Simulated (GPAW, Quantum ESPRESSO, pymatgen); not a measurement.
# Which functional reproduces the cell of YRh2?, part 2 of 2

A determination of YRh2 (Zeitschrift fuer Metallkunde 64 197 1973; from the Crystallography Open Database) has the symmetry Fd-3m by its coordinates and, in the standard setting, a = 7.4980 Å; the temperature isn't stated. Of 2 other database entries left by a screen for date, conditions and known doubts (one for each paper, copies merged, outliers from papers on other subjects dropped), 1 agrees within 0.3 % on the edges; their volumes differ by -1.6 to -0.4 %. The calculations give a static lattice, without the thermal and zero-point expansion that the measured cell holds, so a cell somewhat smaller than measured can be the better one. The base settings aren't converged: a higher cutoff moves the PBEsol volume by +0.5 %. How near does each level of theory come, and at what cost?

Plane-wave DFT relaxations.

So far, conv a (Å): step 2 (PBEsol, the base run (Quantum ESPRESSO, GBRV 1.5 ultrasoft)) 7.43; step 3 (LDA) 7.38; step 4 (vdW-DF-cx) 7.44.

## (6) rVV10

Level of this step: DFT, rVV10, plane waves, GBRV 1.5 ultrasoft potentials, scalar-relativistic, no spin, cell and ions relaxed at zero pressure, no thermal or zero-point expansion (Quantum ESPRESSO).

rVV10 joins a stiff exchange to a nonlocal correlation term; it runs on the PBE potentials.

Input file pw.in:

```
&control
  calculation = 'vc-relax'
  pseudo_dir = './'
  outdir = './tmp'
  disk_io = 'none'
  tstress = .true.
  tprnfor = .true.
  forc_conv_thr = 3.89e-04
  etot_conv_thr = 1.0e-4
  nstep = 60
/
&system
  ibrav = 0
  nat = 6
  ntyp = 2
  ecutwfc = 40
  ecutrho = 240
  occupations = 'smearing'
  smearing = 'fd'
  degauss = 0.00367
  input_dft = 'rvv10'
/
&electrons
  conv_thr = 3.0e-08
  mixing_beta = 0.4
  electron_maxstep = 120
/
&ions
/
&cell
  press_conv_thr = 0.15
/
ATOMIC_SPECIES
  Y 88.906 y_pbe_v1.4.uspp.F.UPF
  Rh 102.906 rh_pbe_v1.4.uspp.F.UPF
CELL_PARAMETERS angstrom
  0.00000000 3.74900000 3.74900000
  3.74900000 0.00000000 3.74900000
  3.74900000 3.74900000 0.00000000
ATOMIC_POSITIONS crystal
  Y 0.00000000 0.00000000 0.00000000
  Y 0.25000000 0.25000000 0.25000000
  Rh 0.62500000 0.62500000 0.62500000
  Rh 0.12500000 0.62500000 0.62500000
  Rh 0.62500000 0.62500000 0.12500000
  Rh 0.62500000 0.12500000 0.62500000
K_POINTS automatic
  8 8 8 0 0 0
```

On the command line:

```console
OMP_NUM_THREADS=1 mpirun -n 4 pw.x -nk 4 -in pw.in > pw.x.log
```

Output:

```text
[banner, memory and clock lines left out]
Program PWSCF v.7.5 starts

          URL

     IMPORTANT: XC functional enforced from input :
     Exchange-correlation= RVV10
                           (   1   4  13   4  26   0   0)
     Any further DFT definition will be discarded
     Please, verify this is what you really want

     Message from routine setup:
     using ibrav=0 with symmetry is DISCOURAGED, use correct ibrav instead

     G-vector sticks info
[...]
Computing stress (Cartesian axis) and pressure

     negative rho (up, down):  2.389E-01 0.000E+00
          total   stress  (Ry/bohr**3)                   (kbar)     P=        5.13
[...]
0.00000000   0.00003490   0.00000000            0.00        5.13        0.00
   0.00000000   0.00000000   0.00003490            0.00        0.00        5.13

     Message from routine punch:
     Nothing written, as per user request (disk_io='none')

     [... timings left out ...]
[key lines of the parts left out:]
!    total energy              =    -871.58095516 Ry
the Fermi energy is    16.6739 ev
convergence has been achieved in  13 iterations
```

It took 9.9 min on 4 MPI ranks of AMD EPYC 7571, shared host; peak memory 1.1 GiB; 40 min of CPU time.

Conventional cell: a = 7.5732 Å (+1.00 %); volume 18.098 Å³ an atom.

The last calculation, on a fresh basis, leaves +0.51 GPa. That residue limits the comparison, and a cutoff test may show a larger error.

rVV10: volume error +3.0 %, against -2.5 % for PBEsol; the edges move by 1.87 % at most.

## (7) LDA (GPAW)

Another program, GPAW, with other potentials tests how much of the LDA result belongs to the implementation.

An ASE script drives it: GPAW 26.7.0, plane waves to 700 eV, k-mesh 8×8×8, Fermi–Dirac 0.05 eV, symmetry fixed, BFGS on atoms and cell to 0.01 eV/Å.

On the command line:

```console
OMP_NUM_THREADS=1 mpirun -n 4 gpaw python run.py > run.log
```

Output:

```text
Step     Time          Energy          fmax
BFGS:    0 --:--:--      -50.021414        0.806779
BFGS:    1 --:--:--      -50.047503        0.706874
BFGS:    2 --:--:--      -50.129495        0.045294
BFGS:    3 --:--:--      -50.129854        0.002313
converged: True
cell: [ 5.22455  5.22455  5.22455 60.      60.      60.     ]
pressure (GPa): -0.022
```

Hardware: 4 MPI ranks.

Conventional cell: a = 7.3886 Å (-1.46 %); volume 16.807 Å³ an atom.

LDA (GPAW): volume error -4.3 %, against -4.7 % for LDA; the edges move by 0.14 % at most.

## (8) PBEsol-D3(BJ)

A dispersion term is added to PBEsol, to see how much it pulls the cell in.

pw.in, as its differences from that of step 6:

```diff
@@ -20,3 +20,5 @@
   degauss = 0.00367
-  input_dft = 'rvv10'
+  vdw_corr = 'dft-d3'
+  dftd3_version = 4
+  dftd3_threebody = .false.
 /
@@ -33,4 +35,4 @@
 ATOMIC_SPECIES
-  Y 88.906 y_pbe_v1.4.uspp.F.UPF
-  Rh 102.906 rh_pbe_v1.4.uspp.F.UPF
+  Y 88.906 y_pbesol_v1.4.uspp.F.UPF
+  Rh 102.906 rh_pbesol_v1.4.uspp.F.UPF
 CELL_PARAMETERS angstrom
```

On the command line:

```console
OMP_NUM_THREADS=1 mpirun -n 4 pw.x -nk 4 -in pw.in > pw.x.log
```

Output:

```text
[banner, memory and clock lines left out]
Program PWSCF v.7.5 starts

          URL

     Message from routine setup:
     using ibrav=0 with symmetry is DISCOURAGED, use correct ibrav instead

     G-vector sticks info

     bravais-lattice index     =            0
     lattice parameter (alat)  =      10.0191  a.u.
     unit-cell volume          =     711.1692 (a.u.)^3
     number of atoms/cell      =            6
[...]
-0.00000000  -0.00000000  -0.00004367           -0.00       -0.00       -6.42

     Message from routine punch:
     Nothing written, as per user request (disk_io='none')

     [... timings left out ...]
Note: The following floating-point exceptions are signalling: IEEE_UNDERFLOW_FLAG
Note: The following floating-point exceptions are signalling: IEEE_UNDERFLOW_FLAG
Note: The following floating-point exceptions are signalling: IEEE_UNDERFLOW_FLAG
Note: The following floating-point exceptions are signalling: IEEE_UNDERFLOW_FLAG
[key lines of the parts left out:]
!    total energy              =    -870.52616877 Ry
the Fermi energy is    18.1620 ev
convergence has been achieved in  13 iterations
```

Run time: 7.6 min. Hardware: 4 MPI ranks; peak memory 0.76 GiB; 30 min of CPU time.

Conventional cell: a = 7.3641 Å (-1.79 %); volume 16.640 Å³ an atom.

The last calculation, on a fresh basis, leaves -0.64 GPa. That residue limits the comparison, and a cutoff test may show a larger error.

PBEsol-D3(BJ): volume error -5.3 %, against -2.5 % for PBEsol; the edges move by 0.94 % at most.

## (9) Side by side

| run | Δa (%) | ΔV (%) | wall time |
| --- | --- | --- | --- |
| PBEsol | -0.85 | -2.5 | 7.4 min |
| LDA | -1.60 | -4.7 | 7.7 min |
| vdW-DF-cx | -0.74 | -2.2 | 8.6 min |
| rVV10 | +1.00 | +3.0 | 9.9 min |
| LDA (GPAW) | -1.46 | -4.3 | – |
| PBEsol-D3(BJ) | -1.79 | -5.3 | 7.6 min |

Quantum ESPRESSO times are on 4 MPI ranks of AMD EPYC 7571, shared host.

## (10) What came out

| Quantity | Value |
| --- | --- |
| measured volume | 17.564 Å³ an atom |
| range over the levels shown, base settings | -5.3 to +3.0 % |
| a, vdW-DF-cx | 7.4424 Å (measured 7.4980 Å) |

Among the levels shown here at base settings, second runs of a level in another program or with other potentials apart, nearest the measured volume is vdW-DF-cx (-2.2 %) and furthest PBEsol-D3(BJ) (-5.3 %). Thermal and zero-point motion add to the measured volume, from a few tenths of a percent in stiff or open networks to a few percent in soft salts, soft metals and crystals of the lightest elements, and a static lattice lacks it, so the fair target lies somewhat below the measured value, by an amount that wasn't calculated. The other entries differ from the reference by up to 1.6 % in volume. The order among levels that lie close together is therefore not settled, and convergence was looked at for the base level at most. PBEsol adds 2.2 points of volume to LDA, and both lie below the measurement. Dispersion changes the volume by -2.7 points in PBEsol-D3(BJ). LDA (GPAW) lands +0.4 points from the LDA run in Quantum ESPRESSO; its own cutoff and mesh weren't tested, and the base cutoff isn't converged. A further PBEsol run with a higher cutoff moved an edge by 0.15 % and the volume by +0.5 %, so the base settings aren't converged to better than that, and agreement or rank within it isn't safe. Among the Quantum ESPRESSO levels shown, wall times run from 7.4 min (PBEsol) to 9.9 min (rVV10); they depend on the number of relaxation steps and on a shared host as well as on the functional. The series held 9 more runs that this account leaves out, of which 2 used unsound settings on purpose and 2 others didn't finish. Their results may lie outside the ranges given here.

[Logs are printed without paths, hosts, clocks, repeated set-up lines and the standing remarks that a program may print on its own settings, such as how far it seeks lower states.]

[Hosts, paths, dates, database ids (printed as entryN), source tags and the programs' standing remarks are cut or masked in the printed files.]

[Quantum ESPRESSO's closing line is left out.]
